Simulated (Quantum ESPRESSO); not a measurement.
# Collinear magnetic orders of CaSi3Ir with Quantum ESPRESSO, part 2 of 2

Aim: find out which collinear order of CaSi3Ir costs least.

Quantum ESPRESSO 7.5; PBEsol; plane waves with GBRV 1.5 PBEsol potentials, no spin-orbit coupling.

So far: The starting structure; Run 1, typed as ferro +.

**3. Start 2: antiferro q=(0,1/2,0) +−**

This order needs a doubled cell of 10 atoms. The wavevector q is in fractions of the reciprocal vectors of the crystal's primitive cell, as the cells of these inputs are built from it; moments change sign between cells as cos(2π q·R).

pw.in reads:

```
&CONTROL
  calculation = 'scf'
  prefix = 'pwscf'
  outdir = './tmp'
  pseudo_dir = './pseudo'
  disk_io = 'nowf'
/
&SYSTEM
  ibrav = 0
  celldm(1) = 8
  nat = 10
  ntyp = 4
  ecutwfc = 40
  ecutrho = 280
  nbnd = 50
  occupations = 'smearing'
  smearing = 'fd'
  degauss = 0.00734986
  nspin = 2
  starting_magnetization(1) = 0
  starting_magnetization(2) = 0
  starting_magnetization(3) = 0.0667
  starting_magnetization(4) = -0.0667
/
&ELECTRONS
  conv_thr = 2d-08
  electron_maxstep = 150
  mixing_beta = 0.3
/
ATOMIC_SPECIES
Ca     40.0780 ca_pbesol_v1.uspp.F.UPF
Si     28.0850 si_pbesol_v1.uspp.F.UPF
Ir1   192.2170 ir_pbesol_v1.2.uspp.F.UPF
Ir2   192.2170 ir_pbesol_v1.2.uspp.F.UPF
CELL_PARAMETERS alat
  -0.4947547005156    0.4947547005156    1.1676812460340
   0.9895094010312   -0.9895094010312    2.3353624920680
   0.4947547005156    0.4947547005156   -1.1676812460340
ATOMIC_POSITIONS crystal
Ca      0.9999746500    0.4999873250    0.0000000000
Ca      0.9999746500    0.9999873250    0.0000000000
Si      0.4089519400    0.2044759700    0.0000000000
Si      0.4089519400    0.7044759700    0.0000000000
Si      0.2590425900    0.3795212950    0.5000000000
Si      0.2590425900    0.8795212950    0.5000000000
Si      0.7590425900    0.1295212950    0.5000000000
Si      0.7590425900    0.6295212950    0.5000000000
Ir1     0.6471182400    0.3235591200    0.0000000000
Ir2     0.6471182400    0.8235591200    0.0000000000
K_POINTS automatic
8 4 8 0 0 0
```

Launch:

```bash
$ OMP_NUM_THREADS=1 mpirun -n 4 pw.x -nk 4 -in pw.in > pw.out
```

Log:

```text
[banner, memory and clock lines left out]
Program PWSCF v.7.5 starts

     Message from routine setup:
     using ibrav=0 with symmetry is DISCOURAGED, use correct ibrav instead

     bravais-lattice index     =            0
     lattice parameter (alat)  =       8.0000  a.u.
     unit-cell volume          =    1170.7499 (a.u.)^3
     number of atoms/cell      =           10
     number of atomic types    =            4
     number of electrons       =        74.00
     number of Kohn-Sham states=           50
     kinetic-energy cutoff     =      40.0000  Ry
     charge density cutoff     =     280.0000  Ry
     scf convergence threshold =      2.0E-08
     mixing beta               =       0.3000
     number of iterations used =            8  plain     mixing
     Exchange-correlation= SLA  PW   PSX  PSC
                           (   1   4  10   8   0   0   0)

     celldm(1)=   8.000000  celldm(2)=   0.000000  celldm(3)=   0.000000
     celldm(4)=   0.000000  celldm(5)=   0.000000  celldm(6)=   0.000000

     crystal axes: (cart. coord. in units of alat)
               a(1) = (  -0.494755   0.494755   1.167681 )
               a(2) = (   0.989509  -0.989509   2.335362 )
               a(3) = (   0.494755   0.494755  -1.167681 )

     reciprocal axes: (cart. coord. in units 2 pi/alat)
               b(1) = (  0.000000  1.010602  0.428199 )
               b(2) = (  0.505301  0.000000  0.214100 )
               b(3) = (  1.010602  1.010602  0.000000 )

     PseudoPot. # 1 for Ca read from file:
     ca_pbesol_v1.uspp.F.UPF
     Pseudo is Ultrasoft + core correction, Zval = 10.0

     PseudoPot. # 2 for Si read from file:
     si_pbesol_v1.uspp.F.UPF
     Pseudo is Ultrasoft + core correction, Zval =  4.0

     PseudoPot. # 3 for Ir read from file:
     ir_pbesol_v1.2.uspp.F.UPF
     Pseudo is Ultrasoft + core correction, Zval = 15.0

     PseudoPot. # 4 for Ir read from file:
     ir_pbesol_v1.2.uspp.F.UPF
     Pseudo is Ultrasoft + core correction, Zval = 15.0

     atomic species   valence    mass     pseudopotential
     Ca               10.00    40.07800     Ca( 1.00)
     Si                4.00    28.08500     Si( 1.00)
     Ir1              15.00   192.21700     Ir( 1.00)
     Ir2              15.00   192.21700     Ir( 1.00)

     Starting magnetic structure
     atomic species   magnetization
     Ca              0.000
     Si              0.000
     Ir1             0.067
     Ir2            -0.067

      2 Sym. Ops. (no inversion) found

   Cartesian axes

     site n.     atom                  positions (alat units)
         1        Ca     tau(   1) = (   0.0000000  -0.0000000   2.3353033  )
         2        Ca     tau(   2) = (   0.4947547  -0.4947547   3.5029845  )
         3        Si     tau(   3) = (   0.0000000  -0.0000000   0.9550510  )
         4        Si     tau(   4) = (   0.4947547  -0.4947547   2.1227323  )
         5        Si     tau(   5) = (   0.4947547   0.0000000   0.6049583  )
         6        Si     tau(   6) = (   0.9895094  -0.4947547   1.7726396  )
         7        Si     tau(   7) = (   0.0000000   0.4947547   0.6049583  )
         8        Si     tau(   8) = (   0.4947547   0.0000000   1.7726396  )
         9        Ir1    tau(   9) = (   0.0000000  -0.0000000   1.5112557  )
        10        Ir2    tau(  10) = (   0.4947547  -0.4947547   2.6789369  )

     number of k points=    78  Fermi-Dirac smearing, width (Ry)=  0.0073
                       cart. coord. in units 2pi/alat
        k(    1) = (   0.0000000   0.0000000   0.0000000), wk =   0.0039062
        k(    2) = (   0.1263252   0.1263252   0.0000000), wk =   0.0156250
        k(    3) = (   0.2526505   0.2526505   0.0000000), wk =   0.0156250
        k(    4) = (   0.3789757   0.3789757   0.0000000), wk =   0.0156250
        k(    5) = (  -0.5053009  -0.5053009   0.0000000), wk =   0.0078125
        [... 73 further k-points ...]

     Dense  grid:    92561 G-vectors     FFT dimensions: (  60, 120,  60)

     Smooth grid:    39967 G-vectors     FFT dimensions: (  45,  90,  45)

     Generating pointlists ...
     new r_m :   0.3016 (alat units)  2.4132 (a.u.) for type    1
     new r_m :   0.2294 (alat units)  1.8355 (a.u.) for type    2
     new r_m :   0.2294 (alat units)  1.8355 (a.u.) for type    3
     new r_m :   0.2294 (alat units)  1.8355 (a.u.) for type    4

     Initial potential from superposition of free atoms

     starting charge      72.9857, renormalised to      74.0000

     negative rho (up, down):  3.614E-01 3.614E-01
     Starting wfcs are   68 randomized atomic wfcs

     Self-consistent Calculation

     iteration #  1     ecut=    40.00 Ry     beta= 0.30
     Davidson diagonalization with overlap
     ethr =  1.00E-02,  avg # of iterations =  3.2

     negative rho (up, down):  3.269E-01 3.269E-01

     total energy              =    -569.79050789 Ry
     estimated scf accuracy    <       3.82168364 Ry

     total magnetization       =    -0.00 Bohr mag/cell
     absolute magnetization    =     0.71 Bohr mag/cell

     iteration #  2     ecut=    40.00 Ry     beta= 0.30
     Davidson diagonalization with overlap
     ethr =  5.16E-03,  avg # of iterations =  2.0

     negative rho (up, down):  3.288E-01 3.288E-01

     total energy              =    -570.74787057 Ry
     estimated scf accuracy    <       1.46894719 Ry

     total magnetization       =    -0.00 Bohr mag/cell
     absolute magnetization    =     0.32 Bohr mag/cell

     [... further iterations left out ...]

     iteration # 13     ecut=    40.00 Ry     beta= 0.30
     Davidson diagonalization with overlap
     ethr =  2.46E-09,  avg # of iterations =  2.0

     negative rho (up, down):  3.128E-01 3.128E-01

     total energy              =    -570.87570669 Ry
     estimated scf accuracy    <       0.00000009 Ry

     total magnetization       =    -0.00 Bohr mag/cell
     absolute magnetization    =     0.00 Bohr mag/cell

     iteration # 14     ecut=    40.00 Ry     beta= 0.30
     Davidson diagonalization with overlap
     ethr =  1.24E-10,  avg # of iterations =  3.0

     negative rho (up, down):  3.128E-01 3.128E-01

     Magnetic moment per site  (integrated on atomic sphere of radius R)
     atom   1 (R=0.302)  charge=  8.5362  magn=  0.0000
     atom   2 (R=0.302)  charge=  8.5362  magn= -0.0000
     atom   3 (R=0.229)  charge=  1.8069  magn= -0.0000
     atom   4 (R=0.229)  charge=  1.8069  magn=  0.0000
     atom   5 (R=0.229)  charge=  1.7945  magn= -0.0000
     atom   6 (R=0.229)  charge=  1.7945  magn=  0.0000
     atom   7 (R=0.229)  charge=  1.7945  magn=  0.0000
     atom   8 (R=0.229)  charge=  1.7945  magn= -0.0000
     atom   9 (R=0.229)  charge= 11.5862  magn=  0.0001
     atom  10 (R=0.229)  charge= 11.5862  magn= -0.0001

     End of self-consistent calculation

     Number of k-points >= 100: set verbosity='high' to print the bands.

     the Fermi energy is    11.3446 ev

!    total energy              =    -570.87570673 Ry
     estimated scf accuracy    <          8.8E-09 Ry
     smearing contrib. (-TS)   =      -0.00905214 Ry
     internal energy E=F+TS    =    -570.86665458 Ry

     The total energy is F=E-TS. E is the sum of the following terms:
     one-electron contribution =    -164.52696047 Ry
     hartree contribution      =     118.26666028 Ry
     xc contribution           =    -150.07750277 Ry
     ewald contribution        =    -374.52885162 Ry

     total magnetization       =    -0.00 Bohr mag/cell
     absolute magnetization    =     0.00 Bohr mag/cell

     convergence has been achieved in  14 iterations
```

Wall time 6.6 min (4 MPI ranks of Arm Neoverse V2, shared host); peak memory 1.6 GiB.

Spin moment in the atom's sphere by atom:

```tsv
atom	spin moment in the atom's sphere (μB)
Ca1	0.0000
Ca2	0.0000
Si3	0.0000
Si4	0.0000
Si5	0.0000
Si6	0.0000
Si7	0.0000
Si8	0.0000
Ir9	0.0001
Ir10	-0.0001
```

Numbers from this step:

```yaml
smearing_term_ts: 0.1232 eV
magnetization: 0 μB
absolute_magnetization: 0 μB
final_state: non-magnetic
```

Valence density in the ab plane at fractional z = 0.000, with atoms of Ca and Si and Ir within 0.2 Å of it. It is the smooth field of the valence electrons, not physical close to the nuclei.

Ten even steps from '_' (-0.65 × 1e0 e/Å³) to '@' (5.26 × 1e0 e/Å³), each cell a mean:
```
##%%==......................::**
--==::..........::::..........::
..............::==##**--........
..............::**@@__%%==......
..............::--@@__**%%--....
................::--**%%**::....
............::......::::::......
................................
................................
................................
++::......................::++**
****::....................::**%%
##%%==......................::**
--==::..........::::..........::
..............::==##**--........
..............::**@@__%%==......
..............::--@@__**%%--....
................::--**%%**::....
............::......::::::......
................................
................................
................................
++::......................::++**
****::....................::**%%
```
Columns run along a (5.8 Å), rows up along b (11.5 Å). Atoms in or near the plane, at fractional coordinates: Ca at (0.00, 0.50), Ca at (0.00, 0.00), Si at (0.41, 0.20), Si at (0.41, 0.70), Ir at (0.65, 0.32), Ir at (0.65, 0.82).

**4. Run 3, typed as antiferro q=(1/2,1/2,1/2) +−**

This order needs a doubled cell of 10 atoms.

pw.in reads:

```
&CONTROL
  calculation = 'scf'
  prefix = 'pwscf'
  outdir = './tmp'
  pseudo_dir = './pseudo'
  disk_io = 'nowf'
/
&SYSTEM
  ibrav = 0
  celldm(1) = 8
  nat = 10
  ntyp = 4
  ecutwfc = 40
  ecutrho = 280
  nbnd = 50
  occupations = 'smearing'
  smearing = 'fd'
  degauss = 0.00734986
  nspin = 2
  starting_magnetization(1) = 0
  starting_magnetization(2) = 0
  starting_magnetization(3) = 0.0667
  starting_magnetization(4) = -0.0667
/
&ELECTRONS
  conv_thr = 2d-08
  electron_maxstep = 150
  mixing_beta = 0.3
/
ATOMIC_SPECIES
Ca     40.0780 ca_pbesol_v1.uspp.F.UPF
Si     28.0850 si_pbesol_v1.uspp.F.UPF
Ir1   192.2170 ir_pbesol_v1.2.uspp.F.UPF
Ir2   192.2170 ir_pbesol_v1.2.uspp.F.UPF
CELL_PARAMETERS alat
  -0.9895094010312    0.9895094010312    2.3353624920680
   0.0000000000000    0.0000000000000    2.3353624920680
   0.0000000000000    0.9895094010312    0.0000000000000
ATOMIC_POSITIONS crystal
Ca      0.0000000000    0.9999746500    0.0000000000
Ca      0.5000000000    0.9999746500    0.0000000000
Si      0.0000000000    0.4089519400    0.0000000000
Si      0.5000000000    0.4089519400    0.0000000000
Si      0.5000000000    0.7590425900    0.5000000000
Si      0.0000000000    0.7590425900    0.5000000000
Si      0.0000000000    0.2590425900    0.5000000000
Si      0.5000000000    0.2590425900    0.5000000000
Ir1     0.0000000000    0.6471182400    0.0000000000
Ir2     0.5000000000    0.6471182400    0.0000000000
K_POINTS automatic
4 8 8 0 0 0
```

Log:

```text
     [... lines left out ...]
Program PWSCF v.7.5 starts
     [... lines left out ...]
     number of atoms/cell      =           10
     [... lines left out ...]
     number of electrons       =        74.00
     number of Kohn-Sham states=           50
     kinetic-energy cutoff     =      40.0000  Ry
     charge density cutoff     =     280.0000  Ry
     scf convergence threshold =      2.0E-08
     [... lines left out ...]
      8 Sym. Ops. (no inversion) found
     [... lines left out ...]
     number of k points=    39  Fermi-Dirac smearing, width (Ry)=  0.0073
     [... lines left out ...]
     iteration # 14     ecut=    40.00 Ry     beta= 0.30
     [... lines left out ...]
     Magnetic moment per site  (integrated on atomic sphere of radius R)
     atom   1 (R=0.302)  charge=  8.5363  magn=  0.0000
     atom   2 (R=0.302)  charge=  8.5362  magn= -0.0000
     atom   3 (R=0.229)  charge=  1.8071  magn= -0.0000
     atom   4 (R=0.229)  charge=  1.8071  magn=  0.0000
     atom   5 (R=0.229)  charge=  1.7945  magn=  0.0000
     atom   6 (R=0.229)  charge=  1.7945  magn= -0.0000
     atom   7 (R=0.229)  charge=  1.7945  magn=  0.0000
     atom   8 (R=0.229)  charge=  1.7945  magn= -0.0000
     atom   9 (R=0.229)  charge= 11.5861  magn=  0.0001
     atom  10 (R=0.229)  charge= 11.5861  magn= -0.0001
     [... lines left out ...]
     the Fermi energy is    11.3446 ev
!    total energy              =    -570.87570673 Ry
     estimated scf accuracy    <          9.0E-09 Ry
     smearing contrib. (-TS)   =      -0.00905217 Ry
     [... lines left out ...]
     total magnetization       =     0.00 Bohr mag/cell
     absolute magnetization    =     0.00 Bohr mag/cell
     convergence has been achieved in  14 iterations
```

Run time: 3.7 min. Hardware: 4 MPI ranks; peak memory 1.4 GiB.

Spin moment in the atom's sphere by atom:

```tsv
atom	spin moment in the atom's sphere (μB)
Ca1	0.0000
Ca2	0.0000
Si3	0.0000
Si4	0.0000
Si5	0.0000
Si6	0.0000
Si7	0.0000
Si8	0.0000
Ir9	0.0001
Ir10	-0.0001
```

Read from the output:

```yaml
smearing_term_ts: 0.1232 eV
magnetization: 0 μB
absolute_magnetization: 0 μB
final_state: non-magnetic
```

**5. Run 4, typed as no spin polarisation**

pw.in reads:

```
&CONTROL
  calculation = 'scf'
  prefix = 'pwscf'
  outdir = './tmp'
  pseudo_dir = './pseudo'
  disk_io = 'nowf'
/
&SYSTEM
  ibrav = 0
  celldm(1) = 8
  nat = 5
  ntyp = 3
  ecutwfc = 40
  ecutrho = 280
  nbnd = 27
  occupations = 'smearing'
  smearing = 'fd'
  degauss = 0.00734986
/
&ELECTRONS
  conv_thr = 1d-08
  electron_maxstep = 150
  mixing_beta = 0.3
/
ATOMIC_SPECIES
Ca     40.0780 ca_pbesol_v1.uspp.F.UPF
Si     28.0850 si_pbesol_v1.uspp.F.UPF
Ir    192.2170 ir_pbesol_v1.2.uspp.F.UPF
CELL_PARAMETERS alat
  -0.4947547005156    0.4947547005156    1.1676812460340
   0.4947547005156   -0.4947547005156    1.1676812460340
   0.4947547005156    0.4947547005156   -1.1676812460340
ATOMIC_POSITIONS crystal
Ca      0.9999746500    0.9999746500    0.0000000000
Si      0.4089519400    0.4089519400    0.0000000000
Si      0.2590425900    0.7590425900    0.5000000000
Si      0.7590425900    0.2590425900    0.5000000000
Ir      0.6471182400    0.6471182400    0.0000000000
K_POINTS automatic
8 8 8 0 0 0
```

Log:

```text
     [... lines left out ...]
Program PWSCF v.7.5 starts
     [... lines left out ...]
     number of atoms/cell      =            5
     [... lines left out ...]
     number of electrons       =        37.00
     number of Kohn-Sham states=           27
     kinetic-energy cutoff     =      40.0000  Ry
     charge density cutoff     =     280.0000  Ry
     scf convergence threshold =      1.0E-08
     [... lines left out ...]
      8 Sym. Ops. (no inversion) found
     [... lines left out ...]
     number of k points=    59  Fermi-Dirac smearing, width (Ry)=  0.0073
     [... lines left out ...]
     iteration # 12     ecut=    40.00 Ry     beta= 0.30
     [... lines left out ...]
     the Fermi energy is    11.3446 ev
!    total energy              =    -285.43785595 Ry
     estimated scf accuracy    <          3.0E-09 Ry
     smearing contrib. (-TS)   =      -0.00452611 Ry
     [... lines left out ...]
     convergence has been achieved in  12 iterations
```

The job ended after 34 s (4 MPI ranks; peak memory 0.5 GiB; 2.2 min of CPU time).

Read from the output:

* smearing term TS: 0.06158 eV
* final state: non-magnetic (no spin polarisation)

**6. The states side by side**

An order is kept where moments of 0.15 μB or more survive with the typed signs; meshes match where a doubled cell samples the same k points as the first cell.

Orders:

```tsv
start	final state	typed order kept	energy over the lowest (meV a seeded atom)	largest site moment (μB)	net moment (μB a cell of the first run)	mesh matched	CPU time (s)
ferro +	non-magnetic	no	0.03544	0	0	yes	278.1
antiferro q=(0,1/2,0) +-	non-magnetic	no	0.03521	0	0	yes	1587
antiferro q=(1/2,1/2,1/2) +-	non-magnetic	no	0.03521	0	0	yes	883.2
no spin polarisation	non-magnetic	-	0	0	0	yes	133.8
```

**7. Outcome**

| Quantity | Value |
| --- | --- |
| lowest state found | non-magnetic (from ferro +, antiferro q=(0,1/2,0) +-, antiferro q=(1/2,1/2,1/2) +- and no spin polarisation) |
| largest site moment | 0 μB |

The lowest state carries no moment, and no start kept one. Only these 4 starts were compared; other wavevectors, canted and longer-period orders were not. Energies are free energies at an electronic temperature of 1160 K, which lowers moments and differences where the moments are itinerant.

[Logs and program files are shortened in this print: banners, set-up blocks, solver, clock and traceback lines can be left out without a mark of their own.]

[Logs are printed without paths, hosts, clocks, repeated set-up lines and the standing remarks that a program may print on its own settings, such as how far it seeks lower states.]

[Hosts, paths, dates, database ids (printed as entryN), source tags and the programs' standing remarks are cut or masked in the printed files.]

[Where a cell is said to come from a database of computed structures, the database is the Materials Project.]
